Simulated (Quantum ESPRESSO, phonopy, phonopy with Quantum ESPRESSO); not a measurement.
# KF (Fm-3m): a volume series of phonon spectra, part 2 of 2

Wanted: mode Grüneisen parameters of KF and a free-energy fit over volumes.

What experiment has found for this phase:
- volume expansion coefficient 104.4 1e-6/K and heat capacity C_P per formula unit 49 J/mol/K near room temperature (given in “High-Throughput Prediction of Finite-Temperature Properties using the Quasi-Harmonic Approximation”, 2016, arXiv:1603.06924)
- volume expansion coefficient 95.1 1e-6/K near room temperature (given in “Descriptors for thermal expansion in solids”, 2017, arXiv:1701.03966)

Quantum ESPRESSO 7.5; DFT LDA, scalar-relativistic, plane waves, GBRV ultrasoft pseudopotentials.

So far. Step 16 (Phonons, V/V0 0.985): No mode is imaginary beyond numerical noise along the path. The highest zone-centre mode (no LO–TO term) moved by +3.7 % for a volume change of -1.5 %. Step 16 (Phonons, V/V0 0.985): The time given is that of the 2 pw.x runs on displaced cells behind this step, not all of which are shown.

## 17. Self-consistent run, V/V0 1.03

This step: DFT LDA, scalar-relativistic, plane waves, GBRV ultrasoft pseudopotentials (Quantum ESPRESSO 7.5).

System of this step: KF. It takes space group Fm-3m (No. 225, cubic). Conventional cell: a = 5.210 Å, b = 5.210 Å, c = 5.210 Å, α = 90.00°, β = 90.00°, γ = 90.00°. K has 6 F at 2.61 Å nearest. Nearest to F lie 6 K at 2.61 Å. Farther neighbours and most contacts between anions are not listed.

scf.in

```
 &control
    calculation='scf',
    prefix='x',
    outdir='./tmp',
    pseudo_dir='./pseudo',
    tprnfor=.true.,
    tstress=.true.,
 /
 &system
    ibrav=0,
    nat=2,
    ntyp=2,
    ecutwfc=45.0,
    ecutrho=270.0,
    occupations='fixed',
    nbnd=10,
 /
 &electrons
    conv_thr=1.0d-12,
    mixing_beta=0.7,
    electron_maxstep=100,
 /
ATOMIC_SPECIES
 K      39.0983  K.upf
 F      18.9984  F.upf
CELL_PARAMETERS angstrom
     0.000000000    2.605183821    2.605183821
     2.605183821    0.000000000    2.605183821
     2.605183821    2.605183821    0.000000000
ATOMIC_POSITIONS crystal
 K      0.000000000   0.000000000   0.000000000
 F      0.500000000   0.500000000   0.500000000
K_POINTS automatic
 8 8 8 0 0 0
```

Started as:

```bash
> OMP_NUM_THREADS=1 mpirun -n 4 pw.x -nk 4 -in scf.in > scf.out
```

Run time: 3.2 s. Hardware: 4 MPI ranks of Intel Xeon 6975P-C (Granite Rapids), shared host; 12 s of CPU time.

The run ends at a pressure of -1.45 GPa.

## 18. Born charges and dielectric tensor

ph.in

```
phonons
 &inputph
    prefix='x',
    outdir='./tmp',
    fildyn='x.dyn',
    tr2_ph=1.0d-18,
    epsil=.true.,
 /
0.000000000 0.000000000 0.000000000
```

scf.in is that of step 17.

Started as:

```bash
> OMP_NUM_THREADS=1 mpirun -n 4 ph.x -nk 4 -in ph.in > ph.out
```

Elapsed: 22 s, on 4 MPI ranks.

The Born charges sum to zero within 0.0054 e; the rest is removed before use. Acoustic frequencies in this log differ from zero by the error of the sum rule, which ph.x does not impose.

## 19. Forces on a displaced cell

System of this step: KF. The structure is orthorhombic, space group Imm2 (No. 44). The conventional cell has a = 7.369 Å, b = 10.421 Å, c = 7.369 Å, α = 90.00°, β = 90.00°, γ = 90.00°. K has 6 F at 2.59 to 2.62 Å nearest. K has 6 F at 2.61 Å nearest. Nearest to K lie 6 F at 2.61 Å. Nearest to F lie 6 K at 2.61 Å. Farther neighbours and most contacts between anions are not listed.

disp-00001.in

```
 &control
    calculation='scf',
    prefix='x',
    outdir='./tmp',
    pseudo_dir='./pseudo',
    tprnfor=.true.,
    disk_io='none',
 /
 &system
    ibrav=0,
    nat=16,
    ntyp=2,
    ecutwfc=45.0,
    ecutrho=270.0,
    occupations='fixed',
    nbnd=66,
 /
 &electrons
    conv_thr=1.0d-11,
    mixing_beta=0.7,
    electron_maxstep=100,
 /
ATOMIC_SPECIES
 K      39.0983  K.upf
 F      18.9984  F.upf
CELL_PARAMETERS angstrom
     0.000000000    5.210367641    5.210367641
     5.210367641    0.000000000    5.210367641
     5.210367641    5.210367641    0.000000000
ATOMIC_POSITIONS crystal
 K      0.002714230   0.000000000   0.000000000
 K      0.500000000   0.000000000   0.000000000
 K      0.000000000   0.500000000   0.000000000
 K      0.500000000   0.500000000   0.000000000
 K      0.000000000   0.000000000   0.500000000
 K      0.500000000   0.000000000   0.500000000
 K      0.000000000   0.500000000   0.500000000
 K      0.500000000   0.500000000   0.500000000
 F      0.250000000   0.250000000   0.250000000
 F      0.750000000   0.250000000   0.250000000
 F      0.250000000   0.750000000   0.250000000
 F      0.750000000   0.750000000   0.250000000
 F      0.250000000   0.250000000   0.750000000
 F      0.750000000   0.250000000   0.750000000
 F      0.250000000   0.750000000   0.750000000
 F      0.750000000   0.750000000   0.750000000
K_POINTS automatic
 3 3 3 0 0 0
```

Started as:

```bash
> OMP_NUM_THREADS=1 mpirun -n 2 pw.x -nk 2 -in disp-00001.in > disp-00001.out
```

Wall time 75 s (2 MPI ranks); 2.5 min of CPU time.

## 20. Phonons, V/V0 1.03

This step: DFT LDA, scalar-relativistic, plane waves, GBRV ultrasoft pseudopotentials (phonopy with Quantum ESPRESSO 4.10.0 / 7.5).

Elapsed: 82 s, on 4 threads.

Phonopy, LO-TO term from ph.x's tensors. The phonon branches at the labelled points (cm⁻¹):

| point | branch 1 | branch 2 | branch 3 | branch 4 | branch 5 | branch 6 |
| --- | --- | --- | --- | --- | --- | --- |
| Γ | 0 | 0 | 0 | 197 | 197 | 327 |
| halfway | 72 | 72 | 148 | 205 | 205 | 270 |
| X | 90 | 90 | 171 | 203 | 203 | 213 |
| halfway | 94 | 109 | 166 | 200 | 205 | 214 |
| U | 104 | 148 | 153 | 193 | 211 | 215 |
| jump to K | 104 | 148 | 153 | 192 | 211 | 215 |
| halfway | 87 | 105 | 143 | 177 | 210 | 286 |
| Γ | 0 | 0 | 0 | 197 | 197 | 327 |
| halfway | 83 | 83 | 125 | 191 | 191 | 306 |
| L | 121 | 121 | 182 | 182 | 203 | 266 |
| halfway | 119 | 130 | 178 | 186 | 202 | 239 |
| W | 136 | 136 | 142 | 189 | 213 | 213 |
| halfway | 106 | 116 | 162 | 198 | 207 | 214 |
| X | 90 | 90 | 171 | 203 | 203 | 213 |

No mode is imaginary beyond numerical noise along the path. The highest zone-centre mode (no LO–TO term) moved by -7.1 % for a volume change of +3.0 %.

The time given is that of the 2 pw.x runs on displaced cells behind this step, not all of which are shown.

## 21. Ground state at this cell, V/V0 0.97

This step: DFT LDA, scalar-relativistic, plane waves, GBRV ultrasoft pseudopotentials (Quantum ESPRESSO 7.5).

System of this step: KF. It takes space group Fm-3m (No. 225, cubic). The conventional cell has a = 5.107 Å, b = 5.107 Å, c = 5.107 Å, α = 90.00°, β = 90.00°, γ = 90.00°. Nearest to K lie 6 F at 2.55 Å. F has 6 K at 2.55 Å nearest. Farther neighbours and most contacts between anions are not listed.

scf.in, as its differences from that of step 18:

```diff
@@ -26,5 +26,5 @@
 CELL_PARAMETERS angstrom
-     0.000000000    2.605183821    2.605183821
-     2.605183821    0.000000000    2.605183821
-     2.605183821    2.605183821    0.000000000
+     0.000000000    2.553582395    2.553582395
+     2.553582395    0.000000000    2.553582395
+     2.553582395    2.553582395    0.000000000
 ATOMIC_POSITIONS crystal
```

Started as:

```bash
> OMP_NUM_THREADS=1 mpirun -n 4 pw.x -nk 4 -in scf.in > scf.out
```

The job ended after 3.7 s (4 MPI ranks).

The run ends at a pressure of 1.20 GPa.

## 22. Born charges and dielectric tensor

ph.in is that of step 18.

scf.in is that of step 21.

Started as:

```bash
> OMP_NUM_THREADS=1 mpirun -n 4 ph.x -nk 4 -in ph.in > ph.out
```

Elapsed: 21 s, on 4 MPI ranks.

The Born charges sum to zero within 0.0055 e; the rest is removed before use. Acoustic frequencies in this log differ from zero by the error of the sum rule, which ph.x does not impose.

## 23. Forces on a displaced cell

System of this step: KF. It takes space group Imm2 (No. 44, orthorhombic). The conventional cell has a = 7.223 Å, b = 10.214 Å, c = 7.223 Å, α = 90.00°, β = 90.00°, γ = 90.00°. Nearest to K lie 6 F at 2.54 to 2.57 Å. K has 6 F at 2.55 Å nearest. Nearest to K lie 6 F at 2.55 Å. F has 6 K at 2.55 Å nearest. Farther neighbours and most contacts between anions are not listed.

disp-00001.in, as its differences from that of step 19:

```diff
@@ -26,7 +26,7 @@
 CELL_PARAMETERS angstrom
-     0.000000000    5.210367641    5.210367641
-     5.210367641    0.000000000    5.210367641
-     5.210367641    5.210367641    0.000000000
+     0.000000000    5.107164790    5.107164790
+     5.107164790    0.000000000    5.107164790
+     5.107164790    5.107164790    0.000000000
 ATOMIC_POSITIONS crystal
- K      0.002714230   0.000000000   0.000000000
+ K      0.002769078   0.000000000   0.000000000
  K      0.500000000   0.000000000   0.000000000
```

Started as:

```bash
> OMP_NUM_THREADS=1 mpirun -n 2 pw.x -nk 2 -in disp-00001.in > disp-00001.out
```

Wall time 77 s (2 MPI ranks); 2.6 min of CPU time.

## 24. Phonons, V/V0 0.97

This step: DFT LDA, scalar-relativistic, plane waves, GBRV ultrasoft pseudopotentials (phonopy with Quantum ESPRESSO 4.10.0 / 7.5).

It took 83 s on 4 threads.

Phonopy, LO-TO term from ph.x's tensors. The phonon branches at the labelled points (cm⁻¹):

| point | branch 1 | branch 2 | branch 3 | branch 4 | branch 5 | branch 6 |
| --- | --- | --- | --- | --- | --- | --- |
| Γ | 0 | 0 | 0 | 228 | 228 | 352 |
| halfway | 69 | 69 | 171 | 238 | 238 | 286 |
| X | 83 | 83 | 167 | 237 | 237 | 247 |
| halfway | 90 | 107 | 162 | 233 | 238 | 248 |
| U | 107 | 149 | 154 | 224 | 240 | 249 |
| jump to K | 107 | 149 | 154 | 224 | 240 | 249 |
| halfway | 85 | 122 | 159 | 203 | 243 | 307 |
| Γ | 0 | 0 | 0 | 228 | 228 | 352 |
| halfway | 94 | 94 | 135 | 220 | 220 | 330 |
| L | 139 | 139 | 208 | 208 | 219 | 287 |
| halfway | 130 | 137 | 188 | 214 | 234 | 263 |
| W | 132 | 132 | 159 | 212 | 247 | 247 |
| halfway | 100 | 121 | 157 | 228 | 241 | 248 |
| X | 83 | 83 | 167 | 237 | 237 | 247 |

No mode is imaginary beyond numerical noise along the path. The highest zone-centre mode (no LO–TO term) moved by +7.5 % for a volume change of -3.0 %.

The time given is that of the 2 pw.x runs on displaced cells behind this step, not all of which are shown.

## 25. Ground state at this cell, V/V0 1.05

This step: DFT LDA, scalar-relativistic, plane waves, GBRV ultrasoft pseudopotentials (Quantum ESPRESSO 7.5).

System of this step: KF. The structure is cubic, space group Fm-3m (No. 225). The conventional cell has a = 5.244 Å, b = 5.244 Å, c = 5.244 Å, α = 90.00°, β = 90.00°, γ = 90.00°. K has 6 F at 2.62 Å nearest. Nearest to F lie 6 K at 2.62 Å. Farther neighbours and most contacts between anions are not listed.

scf.in, as its differences from that of step 22:

```diff
@@ -26,5 +26,5 @@
 CELL_PARAMETERS angstrom
-     0.000000000    2.553582395    2.553582395
-     2.553582395    0.000000000    2.553582395
-     2.553582395    2.553582395    0.000000000
+     0.000000000    2.621937875    2.621937875
+     2.621937875    0.000000000    2.621937875
+     2.621937875    2.621937875    0.000000000
 ATOMIC_POSITIONS crystal
```

Started as:

```bash
> OMP_NUM_THREADS=1 mpirun -n 4 pw.x -nk 4 -in scf.in > scf.out
```

Wall time 3.2 s (4 MPI ranks); 12 s of CPU time.

The run ends at a pressure of -2.14 GPa.

## 26. Zone-centre response

ph.in is that of step 22.

scf.in is that of step 25.

Started as:

```bash
> OMP_NUM_THREADS=1 mpirun -n 4 ph.x -nk 4 -in ph.in > ph.out
```

Elapsed: 22 s, on 4 MPI ranks.

ε∞:

```
2.06 0.00 0.00
0.00 2.06 0.00
0.00 0.00 2.06
```

The Born charges sum to zero within 0.0053 e; the rest is removed before use. Acoustic frequencies in this log differ from zero by the error of the sum rule, which ph.x does not impose.

## 27. A displaced supercell

System of this step: KF. Symmetry: Imm2, No. 44, orthorhombic system. Conventional cell: a = 7.416 Å, b = 10.488 Å, c = 7.416 Å, α = 90.00°, β = 90.00°, γ = 90.00°. Nearest to K lie 6 F at 2.61 to 2.64 Å. Nearest to K lie 6 F at 2.62 Å. K has 6 F at 2.62 Å nearest. Nearest to F lie 6 K at 2.62 Å. Farther neighbours and most contacts between anions are not listed.

disp-00001.in, as its differences from that of step 23:

```diff
@@ -26,7 +26,7 @@
 CELL_PARAMETERS angstrom
-     0.000000000    5.107164790    5.107164790
-     5.107164790    0.000000000    5.107164790
-     5.107164790    5.107164790    0.000000000
+     0.000000000    5.243875750    5.243875750
+     5.243875750    0.000000000    5.243875750
+     5.243875750    5.243875750    0.000000000
 ATOMIC_POSITIONS crystal
- K      0.002769078   0.000000000   0.000000000
+ K      0.002696886   0.000000000   0.000000000
  K      0.500000000   0.000000000   0.000000000
```

Started as:

```bash
> OMP_NUM_THREADS=1 mpirun -n 2 pw.x -nk 2 -in disp-00001.in > disp-00001.out
```

Elapsed: 83 s, on 2 MPI ranks.

## 28. Phonons, V/V0 1.05

This step: DFT LDA, scalar-relativistic, plane waves, GBRV ultrasoft pseudopotentials (phonopy with Quantum ESPRESSO 4.10.0 / 7.5).

Elapsed: 83 s, on 4 threads; 5.3 min of CPU time.

No mode is imaginary beyond numerical noise along the path. The highest zone-centre mode (no LO–TO term) moved by -11.7 % for a volume change of +5.0 %.

The time given is that of the 2 pw.x runs on displaced cells behind this step, not all of which are shown.

## 29. Mode Grüneisen parameters

This step: DFT LDA, scalar-relativistic, plane waves, GBRV ultrasoft pseudopotentials (phonopy 4.10.0).

This step gave:

* share of modes with a negative Grüneisen parameter: 0.103

Mean Grüneisen, by row:

| T (K) | heat-capacity-weighted mean | root mean square |
| --- | --- | --- |
| 50 | 1.017 | 1.455 |
| 100 | 1.356 | 1.681 |
| 200 | 1.468 | 1.748 |
| 300 | 1.489 | 1.759 |
| 500 | 1.499 | 1.765 |
| 800 | 1.503 | 1.767 |

The mean mode Grueneisen parameter by wavenumber:

| wavenumber (cm⁻¹) | mean mode Grueneisen parameter |
| --- | --- |
| 6 | - |
| 17 | - |
| 39 | 0.562 |
| 51 | 0.925 |
| 73 | 0.558 |
| 84 | 0.103 |
| 96 | 0.331 |
| 118 | 1.17 |
| 130 | 1.41 |
| 141 | 0.812 |
| 163 | 0.812 |
| 175 | 1.23 |
| 197 | 2.2 |
| 208 | 2.32 |
| 220 | 2.43 |
| 242 | 1.66 |
| 254 | 1.4 |
| 265 | 1.31 |
| 287 | 1.19 |
| 299 | 1.19 |
| 321 | 1.21 |
| 332 | 1.22 |

Volume series, by row:

| V/V0 | V (Å³/atom) | pressure (GPa) | E - E0 (meV/atom) | gap (eV) | zero-point energy (meV/atom) | lowest on the path (cm⁻¹) | highest at Gamma without the LO-TO term (cm⁻¹) |
| --- | --- | --- | --- | --- | --- | --- | --- |
| 0.97 | 16.65 | 1.2 | 2.557 | 6.54 | 34.9 | 0 | 227.8 |
| 0.985 | 16.91 | 0.445 | 0.726 | 6.449 | 34.04 | 0 | 219.8 |
| 1 | 17.17 | -0.245 | 0 | 6.361 | 33.2 | 0 | 211.9 |
| 1.015 | 17.42 | -0.872 | 0.362 | 6.276 | 32.39 | 0 | 204.3 |
| 1.03 | 17.68 | -1.45 | 1.757 | 6.194 | 31.58 | 0 | 196.8 |
| 1.05 | 18.02 | -2.136 | 4.86 | 6.088 | 30.54 | 0 | 187.1 |

Table of optical frequency at Gamma without the LO-TO term, mode 4 by V/V0:

| V/V0 | optical frequency at Gamma without the LO-TO term, mode 4 (cm⁻¹) |
| --- | --- |
| 0.9700 | 228 |
| 0.9850 | 220 |
| 1.0000 | 212 |
| 1.0150 | 204 |
| 1.0300 | 197 |
| 1.0500 | 187 |

Grüneisen at points, by row:

| point | branch | frequency (cm⁻¹) | mode Grüneisen parameter |
| --- | --- | --- | --- |
| Γ | 4 | 211.9 | 2.44 |
| Γ | 6 | 339.3 | 1.23 |
| X | 1 | 86.8 | -1.38 |
| X | 3 | 170 | -0.42 |
| X | 4 | 219.3 | 2.56 |
| X | 6 | 229.3 | 2.51 |
| U | 1 | 105.6 | 0.57 |
| U | 2 | 150.6 | 0.66 |
| U | 3 | 151.5 | -0.45 |
| U | 4 | 207.8 | 2.51 |
| U | 5 | 225.2 | 2.14 |
| U | 6 | 231.5 | 2.47 |
| K | 1 | 105.6 | 0.57 |
| K | 2 | 150.6 | 0.66 |
| K | 3 | 151.5 | -0.45 |
| K | 4 | 207.8 | 2.51 |
| K | 5 | 225.2 | 2.14 |
| K | 6 | 231.5 | 2.47 |
| L | 1 | 129.7 | 2.26 |
| L | 3 | 194.4 | 2.21 |
| L | 5 | 210.8 | 1.24 |
| L | 6 | 275.8 | 1.26 |
| W | 1 | 134.6 | -0.59 |
| W | 3 | 150.2 | 1.87 |
| W | 4 | 200.3 | 1.92 |
| W | 5 | 229.3 | 2.49 |

## 30. Quasi-harmonic fit by phonopy

Numbers from this step:

| Property | Result |
| --- | --- |
| volume expansion coefficient at 300 K | 98.82 1e-6/K |
| isothermal bulk modulus at 300 K | 35.7 GPa |
| C_P at 300 K | 24.64 J/mol-atom/K |
| Grüneisen parameter at 300 K | 1.602 |

The energy (each curve on its own zero) by volume; values in meV/atom:

| volume (Å³/atom) | static | F at 0 K | F at 300 K | F at 900 K |
| --- | --- | --- | --- | --- |
| 16.651 | 2.56 | 4.68 | 7.39 | 16.1 |
| 16.909 | 0.73 | 1.99 | 3.69 | 9.09 |
| 17.166 | 0 | 0.43 | 1.08 | 3.07 |
| 17.424 | 0.36 | -0.03 | -0.44 | -1.87 |
| 17.681 | 1.76 | 0.56 | -0.98 | -5.93 |
| 18.025 | 4.86 | 2.62 | -0.47 | -10.2 |

Phonopy-qha, vinet fit of F(V) at each temperature; no electronic free energy. Qha vinet, by row:

| T (K) | fitted volume (Å³/atom) | alpha_V (1e-6/K) | B_T (GPa) | C_P (J/mol-atom/K) | Grueneisen |
| --- | --- | --- | --- | --- | --- |
| 75 | 17.42 | 33.99 | 41.18 | 11.08 | 1.308 |
| 100 | 17.44 | 50.16 | 40.73 | 15.24 | 1.409 |
| 125 | 17.46 | 62.24 | 40.2 | 18.09 | 1.469 |
| 150 | 17.49 | 71.09 | 39.62 | 20.02 | 1.506 |
| 175 | 17.53 | 77.8 | 39.02 | 21.38 | 1.531 |
| 200 | 17.56 | 83.17 | 38.39 | 22.38 | 1.549 |
| 225 | 17.6 | 87.69 | 37.74 | 23.13 | 1.565 |
| 250 | 17.64 | 91.67 | 37.07 | 23.73 | 1.578 |
| 275 | 17.68 | 95.34 | 36.39 | 24.22 | 1.59 |
| 300 | 17.72 | 98.82 | 35.7 | 24.64 | 1.602 |
| 325 | 17.77 | 102.2 | 34.99 | 25 | 1.614 |
| 350 | 17.81 | 105.6 | 34.27 | 25.34 | 1.625 |

The volume expansion coefficient, phonopy-qha, Vinet by temperature:

| temperature (K) | volume expansion coefficient, phonopy-qha, Vinet (1e-6/K) |
| --- | --- |
| 75 | 34.0 |
| 100 | 50.2 |
| 125 | 62.2 |
| 150 | 71.1 |
| 175 | 77.8 |
| 200 | 83.2 |
| 225 | 87.7 |
| 250 | 91.7 |
| 275 | 95.3 |
| 300 | 98.8 |
| 325 | 102 |
| 350 | 106 |

The fit gives a volume expansion of 98.8 × 10⁻⁶/K at 300 K.

## 31. Outcome

```json
{
  "volume expansion coefficient at 300 K": "98.82 1e-6/K",
  "isothermal bulk modulus at 300 K": "35.7 GPa",
  "C_P at 300 K": "24.64 J/mol-atom/K",
  "Grüneisen parameter at 300 K": "1.602",
  "mean mode Grüneisen parameter at 300 K": "1.49"
}
```

**Reading.** Near room temperature KF expands by 98.8 × 10⁻⁶/K in volume by LDA, with C_P = 24.6 J/(mol K) per mole of atoms and B_T = 35.7 GPa. The q-mesh is coarse, and the expansion can converge slowly with it. The table stops at 350 K because beyond it the fitted volume comes within 1 % of the largest computed cell, where the fit loses its support. C_P at room temperature is 99 % of the classical 3R an atom. A measured volume expansion coefficient near room temperature is 104.4 1e-6/K (arXiv:1603.06924); the calculated 98.8 1e-6/K differs by -5 %. A measured heat capacity per formula unit near room temperature is 49 J/mol/K (arXiv:1603.06924); the calculated 49.3 J/mol/K differs by +1 %. The heat-capacity-weighted Grüneisen parameter goes from 1.02 at 50 K to 1.50 at 800 K; 10 % of the modes stiffen on expansion. Weighting γ by the density of states and each mode's heat capacity at 300 K, modes below 110 cm⁻¹ give about 4 % of the sum of γC that drives the expansion, those up to 230 cm⁻¹ 80 % and the rest 16 %. Among the labelled points γ is largest for branch 4 at X (219 cm⁻¹, 2.6) and most negative for branch 1 at X (86.8 cm⁻¹, -1.4). The supercell is small: only its own wavevectors are exact, and branches between them are interpolated and can be misplaced.

[Logs are printed without paths, hosts, clocks, repeated set-up lines and the standing remarks that a program may print on its own settings, such as how far it seeks lower states.]

[Hosts, paths, dates, database ids (printed as entryN), source tags and the programs' standing remarks are cut or masked in the printed files.]

[A step with changed settings may run another functional than the one named; its input shows which.]

[Pressures of single members of a volume series are the stress at the run's cutoff; with an incomplete basis they can lie off −dE/dV of the same runs, and they are not shown converged.]
